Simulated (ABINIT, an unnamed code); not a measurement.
# Converging GW for GeSe (Pnma) in ABINIT

What does each rung of G0W0 on GeSe (Pnma) cost, and what does it buy?

Main program and level: ABINIT 10.8.3; PBE and many-body steps on it, plane waves.

This is a report of a sequence of runs, with most program output left out.

The database entry behind the starting cell differs from later determinations by our own check (about 0.3 % short), so it need not match the best structure at ambient conditions.

## 1. Starting point

It takes space group Pnma (No. 62, orthorhombic). Conventional cell: a = 10.790 Å, b = 3.820 Å, c = 4.380 Å, α = 90.00°, β = 90.00°, γ = 90.00°. Ge has 3 Se at 2.54 to 2.58 Å nearest. Nearest to Se lie 3 Ge at 2.54 to 2.58 Å. Farther neighbours and most contacts between anions are not listed.

The cell and positions come from the Crystallography Open Database and are kept as given unless a step says otherwise.

## 2. Empty states on the mesh, 1×4×4 mesh, 225 bands

This step: ABINIT 10.8.3; DFT, PBE, plane waves, norm-conserving pseudopotentials.

The sums over transitions need many empty states on a uniform mesh; this step solves for them.

The input, run.abi:

```
acell 3*1.0 Angstrom
rprim 
  10.790000000000 0.000000000000 0.000000000000
  0.000000000000 3.820000000000 0.000000000000
  0.000000000000 0.000000000000 4.380000000000
ntypat 2
znucl 32 34
natom 8
typat 1 1 1 1 2 2 2 2
xred 
  0.121000000000 0.750000000000 0.894000000000
  0.621000000000 0.750000000000 0.606000000000
  0.379000000000 0.250000000000 0.394000000000
  0.879000000000 0.250000000000 0.106000000000
  0.852000000000 0.750000000000 0.497000000000
  0.352000000000 0.750000000000 0.003000000000
  0.648000000000 0.250000000000 0.997000000000
  0.148000000000 0.250000000000 0.503000000000
pp_dirpath "pseudos"
pseudos "Ge.upf, Se.upf"
ecut 56
ngkpt 1 4 4
nshiftk 1
shiftk 0 0 0
kptopt 1
chksymbreak 0
iscf -2
irdden 1
istwfk *1
nband 225
nbdbuf 20
tolwfr 1e-09
nstep 60
prtvol 0
indata_prefix "in"
outdata_prefix "out"
tmpdata_prefix "tmp"
```

Launch:

```console
> OMP_NUM_THREADS=1 mpirun -n 4 abinit run.abi > log
```

The job ended after 10 min (4 MPI ranks of Arm Neoverse V2, shared host; peak memory 1.2 GiB).

Numbers from this step:

| Property | Result |
| --- | --- |
| gap | 0.7380 eV |
| k of the valence top | 0, 0, 0 |
| k of the conduction bottom | 0, 0, 0 |
| least direct gap | 0.7380 eV |
| k points computed | 9 |
| lowest point of the top converged band, above the valence top | 34.97 eV |

On this mesh the gap is 0.738 eV.

The density comes from a self-consistent run that is not shown.

## 3. Screening, 1×4×4 mesh, 106 bands, screening to 51.7 eV

The RPA dielectric matrix is built and inverted for each q.

This step: RPA screening on PBE, plane waves, norm-conserving pseudopotentials.

run.abi: that of step 2 with these lines changed.

```diff
@@ -26,10 +26,11 @@
 chksymbreak 0
-iscf -2
-irdden 1
 istwfk *1
-nband 225
-nbdbuf 20
-tolwfr 1e-09
-nstep 60
-prtvol 0
+occopt 1
+irdwfk 1
+optdriver 3
+nband 106
+ecuteps 1.9
+inclvkb 2
+awtr 1
+symchi 1
 indata_prefix "in"
```

The job ended after 2.1 min (4 MPI ranks; peak memory 7.2 GiB).

Numbers from this step:

```
ε∞ with local fields, on this mesh, along the program's q direction : 13.82
the same without local fields                                       : 15.68
plasma frequency                                                    : 37.49 eV
plane waves in the screening matrix                                 : 157
```

Local fields lower ε∞ by 12 %. On a Γ-centred mesh this coarse the value itself is usually too large, while a short band sum pulls it down.

## 4. 106 bands, 51.7 eV

The self-energy is evaluated for the states that the input lists, and the levels follow from it, in one-shot runs by the linearised quasiparticle equation.

This step: G0W0 on PBE, plane waves, norm-conserving pseudopotentials.

run.abi: that of step 3 with these lines changed.

```diff
@@ -29,8 +29,15 @@
 irdwfk 1
-optdriver 3
+optdriver 4
 nband 106
+gwcalctyp 0
+ecutsigx 56
+symsigma 1
+nkptgw 1
+kptgw 
+  0.0000000000 0.0000000000 0.0000000000
+bdgw 
+  91 94
 ecuteps 1.9
-inclvkb 2
-awtr 1
-symchi 1
+irdscr 1
+ppmodel 1
 indata_prefix "in"
```

Run time: 13 s. Hardware: 4 MPI ranks; peak memory 6.7 GiB.

Numbers from this step:

| Item | Value |
| --- | --- |
| G0W0 gap on the points computed | 1.29 eV |
| starting gap on the mesh | 0.7380 eV |
| k of the valence top | 0, 0, 0 |
| k of the conduction bottom | 0, 0, 0 |
| Z at the valence top | 0.791 |
| Z at the conduction bottom | 0.801 |
| least direct G0W0 gap on the computed points | 1.29 eV |

The gap on the mesh goes from 0.74 eV to 1.29 eV, a correction of +0.55 eV.

## 5. Screening, 1×4×4 mesh, 138 bands, screening to 98 eV

This step: RPA screening on PBE, plane waves, norm-conserving pseudopotentials.

run.abi: that of step 4 with these lines changed.

```diff
@@ -29,15 +29,8 @@
 irdwfk 1
-optdriver 4
-nband 106
-gwcalctyp 0
-ecutsigx 56
-symsigma 1
-nkptgw 1
-kptgw 
-  0.0000000000 0.0000000000 0.0000000000
-bdgw 
-  91 94
-ecuteps 1.9
-irdscr 1
-ppmodel 1
+optdriver 3
+nband 138
+ecuteps 3.6
+inclvkb 2
+awtr 1
+symchi 1
 indata_prefix "in"
```

Run time: 6.5 min. Hardware: 4 MPI ranks; peak memory 8.4 GiB.

Numbers from this step:

```
ε∞ with local fields, on this mesh, along the program's q direction : 13.97
the same without local fields                                       : 16.18
plasma frequency                                                    : 37.49 eV
plane waves in the screening matrix                                 : 397
```

## 6. 138 bands, 98 eV

This step: G0W0 on PBE, plane waves, norm-conserving pseudopotentials.

run.abi: that of step 5 with these lines changed.

```diff
@@ -29,8 +29,15 @@
 irdwfk 1
-optdriver 3
+optdriver 4
 nband 138
+gwcalctyp 0
+ecutsigx 56
+symsigma 1
+nkptgw 1
+kptgw 
+  0.0000000000 0.0000000000 0.0000000000
+bdgw 
+  91 94
 ecuteps 3.6
-inclvkb 2
-awtr 1
-symchi 1
+irdscr 1
+ppmodel 1
 indata_prefix "in"
```

Run time: 19 s. Hardware: 4 MPI ranks; peak memory 7 GiB; 77 s of CPU time.

Numbers from this step:

```yaml
g0w0_gap_on_the_points_computed: 1.078 eV
starting_gap_on_the_mesh: 0.7380 eV
k_of_the_valence_top: 0, 0, 0
k_of_the_conduction_bottom: 0, 0, 0
z_at_the_valence_top: 0.791
z_at_the_conduction_bottom: 0.799
least_direct_g0w0_gap_on_the_computed_points: 1.078 eV
```

Against G0W0 in ABINIT (1×4×4 mesh, 106 bands, screening to 51.7 eV, Godby-Needs plasmon pole), the gap moves by −0.212 eV.

## 7. Screening, 1×4×4 mesh, 205 bands, screening to 149.7 eV

This step: RPA screening on PBE, plane waves, norm-conserving pseudopotentials.

run.abi: that of step 6 with these lines changed.

```diff
@@ -29,15 +29,8 @@
 irdwfk 1
-optdriver 4
-nband 138
-gwcalctyp 0
-ecutsigx 56
-symsigma 1
-nkptgw 1
-kptgw 
-  0.0000000000 0.0000000000 0.0000000000
-bdgw 
-  91 94
-ecuteps 3.6
-irdscr 1
-ppmodel 1
+optdriver 3
+nband 205
+ecuteps 5.5
+inclvkb 2
+awtr 1
+symchi 1
 indata_prefix "in"
@@ -45 +38,2 @@
 tmpdata_prefix "tmp"
+gwmem 10
```

Elapsed: 26 min, on 4 MPI ranks; peak memory 3 GiB; 1.8 h of CPU time.

Numbers from this step:

```
ε∞ with local fields, on this mesh, along the program's q direction : 14.05
the same without local fields                                       : 16.22
plasma frequency                                                    : 37.49 eV
plane waves in the screening matrix                                 : 763
```

## 8. 205 bands, 149.7 eV

This step: G0W0 on PBE, plane waves, norm-conserving pseudopotentials.

run.abi: that of step 7 with these lines changed.

```diff
@@ -29,8 +29,15 @@
 irdwfk 1
-optdriver 3
+optdriver 4
 nband 205
+gwcalctyp 0
+ecutsigx 56
+symsigma 1
+nkptgw 1
+kptgw 
+  0.0000000000 0.0000000000 0.0000000000
+bdgw 
+  91 94
 ecuteps 5.5
-inclvkb 2
-awtr 1
-symchi 1
+irdscr 1
+ppmodel 1
 indata_prefix "in"
```

It took 54 s on 4 MPI ranks; peak memory 2.8 GiB; 3.6 min of CPU time.

This step gave:

```
G0W0 gap on the points computed              : 1.064 eV
starting gap on the mesh                     : 0.7380 eV
k of the valence top                         : 0, 0, 0
k of the conduction bottom                   : 0, 0, 0
least direct G0W0 gap on the computed points : 1.064 eV
```

Against G0W0 in ABINIT (1×4×4 mesh, 138 bands, screening to 98 eV, Godby-Needs plasmon pole), the gap moves by −0.014 eV.

## 9. The runs together

Times are wall times on 4 MPI ranks of Arm Neoverse V2, shared host, good to a factor of about two. A run's time includes the screening step that it read.

| run | mesh | bands | screening cutoff (eV) | DFT gap (eV) | gap on the mesh (eV) | direct (eV) | ε∞ used | time |
| --- | --- | --- | --- | --- | --- | --- | --- | --- |
| 106 bands, 51.7 eV | 1×4×4 | 106 | 51.7 | 0.738 | 1.290 | 1.290 | 13.82 | 2.3 min |
| 138 bands, 98 eV | 1×4×4 | 138 | 98 | 0.738 | 1.078 | 1.078 | 13.97 | 6.8 min |
| 205 bands, 149.7 eV | 1×4×4 | 205 | 149.7 | 0.738 | 1.064 | 1.064 | 14.05 | 27 min |

## 10. What came out

| Property | Result |
| --- | --- |
| 106 bands, 51.7 eV | 1.290 eV |
| 138 bands, 98 eV | 1.078 eV |
| 205 bands, 149.7 eV | 1.064 eV |
| known limits | not at the basis limit; no spin-orbit coupling; coarse k mesh |

**Reading.** From the first rung to the last the gap moves by −0.23 eV for 12 times the time. In the G0W0 runs levels were corrected at 1 k point alone, so a gap called «on the mesh» is the least over those, and an edge elsewhere would be missed. A denser mesh or path gives a starting gap of 0.64 eV: the GW mesh misses a band edge, so its gaps are not the fundamental one. The 1×4×4 mesh is coarse for this cell, which bears on the long-range parts of exchange and screening. The many-body steps are scalar-relativistic: spin-orbit coupling is not in them.

[Paths, hosts, dates, memory and timing lines, banners, echoed tables and standing remarks are left out of the program output.]

[Logs are printed without paths, hosts, clocks, repeated set-up lines and the standing remarks that a program may print on its own settings, such as how far it seeks lower states.]

[Runs of the session that timed out or met a known fault of the program may be left out.]

[Hosts, paths, dates, database ids (printed as entryN), source tags and the programs' standing remarks are cut or masked in the printed files.]

[G0W0 gaps are taken among the corrected bands and points alone; a level outside them can change the order at an edge.]

[Where the unnamed code stands beside ABINIT at settings called matched, ABINIT's density can come from a denser mesh and the files from another edition; pairs whose starting gaps differed by over 0.03 eV were left out, so agreement reads better than it is.]
